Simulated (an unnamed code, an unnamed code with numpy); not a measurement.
# ThTeO: doping and the phonons, part 3 of 3

Wanted: phonon shifts of ThTeO against carrier density.

unnamed code; DFT PBEsol, scalar-relativistic, plane waves, PAW.

So far: Phonons, charge -0.24 e/cell; Ground state, charge -0.06 e/cell; Phonons, charge -0.06 e/cell; Ground state, charge 0 e/cell; Phonons, charge 0 e/cell; Ground state, charge 0.06 e/cell.

### 10. Phonons, charge 0.06 e/cell

File input.yaml:

```yaml
crystal:
  lattice:
    - [4.128, 0.0, 0.0]
    - [0.0, 4.128, 0.0]
    - [0.0, 0.0, 7.558]
  atoms:
    - { symbol: Th, position: [0.5, 0.0, 0.1674513186] }
    - { symbol: Th, position: [0.0, 0.5, 0.8325486814] }
    - { symbol: Te, position: [0.5, 0.0, 0.6349313001] }
    - { symbol: Te, position: [0.0, 0.5, 0.3650686999] }
    - { symbol: O, position: [0.0, 0.0, 0.0] }
    - { symbol: O, position: [0.5, 0.5, 0.0] }
total_charge: 0.06
kpoints:
  mp_grid: { grid: [8, 8, 4] }
hamiltonian:
  xc: pbesol
scf:
  occupations: { method: fermi_dirac, width: 0.026 }
  n_extra_bands: 12
output:
  eigenvalues: true
phonons:
  method: dfpt
```

Started as:

```
$ dft run input.yaml --threads 4 --pin off --max-ram 9216MiB --backend cpu --events-out ev --progress --plain --runs-dir out
```

Numbers of over 12 decimals in the logs are rounded to 6 here.

Log:

```text
[...]
Crystal: 6 atoms, lattice volume = 128.791 Å³
Basis set: ecut = 420 eV, 2489 PW (Γ), exchange–correlation on 60×60×108 points (8 copies of the dense FFT grid, shifted against one another)
Bands: 46, of which v1, the nominal top of the filled ones, is band 34 counted from 1 (33 counted from 0)
Symmetry: 16 space group operations
k-points: 75 of 256 (irreducible under 4 space group operations, time reversal used)
[...]
k-point 2: bands = [... 30 lower, 11.8695, 12.0932, 13.3805, 13.3805, 14.3031, 14.5581, 15.2472, 15.6360, ... 8 higher]
  k-point 74: bands = [... 30 lower, 11.5974, 11.5974, 11.7870, 11.7870, 15.5349, 15.5349, 15.7397, 15.7397, ... 8 higher]
[...]
ASR residual: 4.921e-5 → 0.000e0 eV/Å²; symmetrization residual: 4.245e-6 eV/Å²
  ASR residual per site (eV/Å²): 4.85e-5 4.85e-5 4.92e-5 4.92e-5 4.76e-6 4.76e-6
[...]
[key lines of the parts left out:]
SCF converged after 10 iterations
Free energy (F): -41048.698103 eV
Fermi energy:    13.543798 eV
```

It took 80 s on 4 threads of Arm Neoverse V2, shared host; peak memory 1.9 GiB; 5.1 min of CPU time.

### 11. Ground state, charge 0.24 e/cell

Edit input.yaml of step 10 so:

```diff
@@ -12,3 +12,3 @@
     - { symbol: O, position: [0.5, 0.5, 0.0] }
-total_charge: 0.06
+total_charge: 0.24
 kpoints:
@@ -21,4 +21,5 @@
 output:
+  forces: true
+  stress: true
   eigenvalues: true
-phonons:
-  method: dfpt
+  populations: true
```

Log:

```text
[...]
Crystal: 6 atoms, lattice volume = 128.791 Å³
Basis set: ecut = 420 eV, 2489 PW (Γ), exchange–correlation on 60×60×108 points (8 copies of the dense FFT grid, shifted against one another)
Bands: 46, of which v1, the nominal top of the filled ones, is band 34 counted from 1 (33 counted from 0)
Symmetry: 16 space group operations
[...]
k-points: 45 of 256
[...]
k-point 2: bands = [... 30 lower, 11.8556, 12.0858, 13.3636, 13.3636, 14.3185, 14.5704, 15.2850, 15.6503, ... 8 higher]
  k-point 44: bands = [... 30 lower, 11.5985, 11.5985, 11.7779, 11.7779, 15.5571, 15.5571, 15.7631, 15.7631, ... 8 higher]
--- Löwdin populations: 6 sites ---
  site symbol       q [e]
     0     Th     11.3363
     1     Th     11.3363
     2     Te     16.0078
     3     Te     16.0078
     4      O      6.4583
     5      O      6.4583
  spilling = 0.002290 (of n_electrons = 67.760000)
[key lines of the parts left out:]
SCF converged after 8 iterations
Free energy (F): -41051.103790 eV
Fermi energy:    13.290711 eV
P = ⅓ Tr σ = -1.3845 GPa (-13.845 kbar)
```

It took 4.8 s on 4 threads; peak memory 0.68 GiB; 18 s of CPU time.

### 12. Phonons, charge 0.24 e/cell

Edit input.yaml of step 11 so:

```diff
@@ -21,5 +21,4 @@
 output:
-  forces: true
-  stress: true
   eigenvalues: true
-  populations: true
+phonons:
+  method: dfpt
```

Log:

```text
[...]
Crystal: 6 atoms, lattice volume = 128.791 Å³
Basis set: ecut = 420 eV, 2489 PW (Γ), exchange–correlation on 60×60×108 points (8 copies of the dense FFT grid, shifted against one another)
Bands: 46, of which v1, the nominal top of the filled ones, is band 34 counted from 1 (33 counted from 0)
Symmetry: 16 space group operations
k-points: 75 of 256 (irreducible under 4 space group operations, time reversal used)
[...]
k-point 2: bands = [... 30 lower, 11.8556, 12.0858, 13.3636, 13.3636, 14.3185, 14.5704, 15.2850, 15.6503, ... 8 higher]
  k-point 74: bands = [... 30 lower, 11.5985, 11.5985, 11.7779, 11.7779, 15.5571, 15.5571, 15.7631, 15.7631, ... 8 higher]
[...]
ASR residual: 1.011e-4 → 0.000e0 eV/Å²; symmetrization residual: 4.999e-6 eV/Å²
  ASR residual per site (eV/Å²): 5.11e-7 5.11e-7 3.82e-5 3.82e-5 1.01e-4 1.01e-4
[...]
[key lines of the parts left out:]
SCF converged after 12 iterations
Free energy (F): -41051.103790 eV
Fermi energy:    13.290732 eV
```

Elapsed: 81 s, on 4 threads; peak memory 1.9 GiB; 5.2 min of CPU time.

### 13. The series

This step: DFT PBEsol, scalar-relativistic, plane waves, PAW (unnamed code with numpy post-processing).

At the cell of the ground state; adiabatic phonons, no LO-TO term. Series, by row:

| cell charge x on a uniform background (positive: holes) (e/cell) | carriers (cm^-3) | pressure change (GPa) | gap between the band sets (eV) | Fermi level - valence top (eV) | largest force component (eV/Å) | highest Γ mode (cm⁻¹) | lowest optical Γ mode (cm⁻¹) | lowest mode off Γ (cm⁻¹) |
| --- | --- | --- | --- | --- | --- | --- | --- | --- |
| -0.24 | 1.86e21 | -1.12 | 0.1587 | 0.9432 | 0.2443 | 372.5 | 82.3 | - |
| -0.06 | 4.66e20 | -0.319 | 0.133 | 0.545 | 0.0691 | 379.7 | 82.6 | - |
| 0 | 0 | -0.002 | 0.1255 | - | 7.00e-4 | 391.5 | 82.5 | - |
| 0.06 | 4.66e20 | 0.147 | 0.1373 | -0.2574 | 0.0706 | 389.9 | 82.7 | - |
| 0.24 | 1.86e21 | 0.679 | 0.1698 | -0.4917 | 0.1759 | 385.8 | 78 | - |

The frequency by cell charge x on a uniform background (positive: holes):

| cell charge x on a uniform background (positive: holes) (e/cell) | highest Γ mode (cm⁻¹) | lowest optical Γ mode (cm⁻¹) |
| --- | --- | --- |
| -0.240 | 372 | 82.3 |
| -0.060 | 380 | 82.6 |
| 0.000 | 392 | 82.5 |
| 0.060 | 390 | 82.7 |
| 0.240 | 386 | 78 |

### 14. Summary of results

| Item | Value |
| --- | --- |
| cell charge x on a uniform background (positive: holes) (e/cell), first and last | -0.24 and 0.24 |
| pressure change (GPa), first and last | -1.12 and 0.679 |
| gap between the band sets (eV), first and last | 0.1587 and 0.1698 |
| Fermi level - valence top (eV), first and last | 0.9432 and -0.4917 |
| largest force component (eV/Å), first and last | 0.2443 and 0.1759 |
| highest Γ mode (cm⁻¹), first and last | 372.5 and 385.8 |
| lowest optical Γ mode (cm⁻¹), first and last | 82.3 and 78 |

What this shows: With electrons at 1.9e21 cm⁻³ the highest zone-centre frequency falls by 4.9 %. With holes at 1.9e21 cm⁻³ the highest zone-centre frequency falls by 1.5 %. The highest zone-centre frequency goes from 392 to 386 cm⁻¹ at the last point. Frequencies are ranked by size, not followed by pattern, so where modes cross a single mode can soften far more than these figures show. In the members of the series only the zone centre was solved for the phonons. The ions stay at the places of the neutral crystal. The added charge is neutralised by a uniform background, so no dopant atoms are present, and the pressure of such a cell depends on that convention. Spin–orbit coupling is left out, which can shift and split bands of the heavier elements.

[Launcher and loader lines and one remark on files are left out of these logs.]

[Logs are printed without paths, hosts, clocks, repeated set-up lines and the standing remarks that a program may print on its own settings, such as how far it seeks lower states.]

[Hosts, paths, dates, database ids (printed as entryN), source tags and the programs' standing remarks are cut or masked in the printed files.]
